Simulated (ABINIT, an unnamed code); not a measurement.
An input for ABINIT 10.8.3 (BiTeI (P3m1)):

```
acell 3*1.0 Angstrom
rprim 
  4.339000001720 -0.000000000399 0.000000000000
  -2.169500000514 3.757684228710 0.000000000000
  0.000000000000 0.000000000000 6.854000000000
ntypat 3
znucl 83 52 53
natom 3
typat 1 2 3
xred 
  -0.000000000000 -0.000000000000 0.921045105949
  0.666666666667 0.333333333333 0.674954292903
  0.333333333333 0.666666666667 0.223300591148
pp_dirpath "pseudos"
pseudos "Bi.upf, Te.upf, I.upf"
ecut 34
ngkpt 3 3 2
nshiftk 1
shiftk 0 0 0
kptopt 1
chksymbreak 0
istwfk *1
occopt 1
irdwfk 1
optdriver 3
nband 736
ecuteps 10
inclvkb 2
awtr 1
symchi 1
indata_prefix "in"
outdata_prefix "out"
tmpdata_prefix "tmp"
```

```sh
OMP_NUM_THREADS=1 mpirun -n 8 abinit run.abi > log
```

How long will it take on 8 MPI ranks of Arm Neoverse V1, shared host, and how much memory?

It took 8.3 min; on shared hardware allow 4.2 min to 17 min. Peak host memory was 5.8 GiB.

[Paths, hosts, dates, memory and timing lines, banners, echoed tables and standing remarks are left out of the program output.]

[Logs are printed without paths, hosts, clocks, repeated set-up lines and the standing remarks that a program may print on its own settings, such as how far it seeks lower states.]

[Runs of the session that timed out or met a known fault of the program may be left out.]

[Hosts, paths, dates, database ids (printed as entryN), source tags and the programs' standing remarks are cut or masked in the printed files.]

[G0W0 gaps are taken among the corrected bands and points alone; a level outside them can change the order at an edge.]

[Where the unnamed code stands beside ABINIT at settings called matched, ABINIT's density can come from a denser mesh and the files from another edition; pairs whose starting gaps differed by over 0.03 eV were left out, so agreement reads better than it is.]
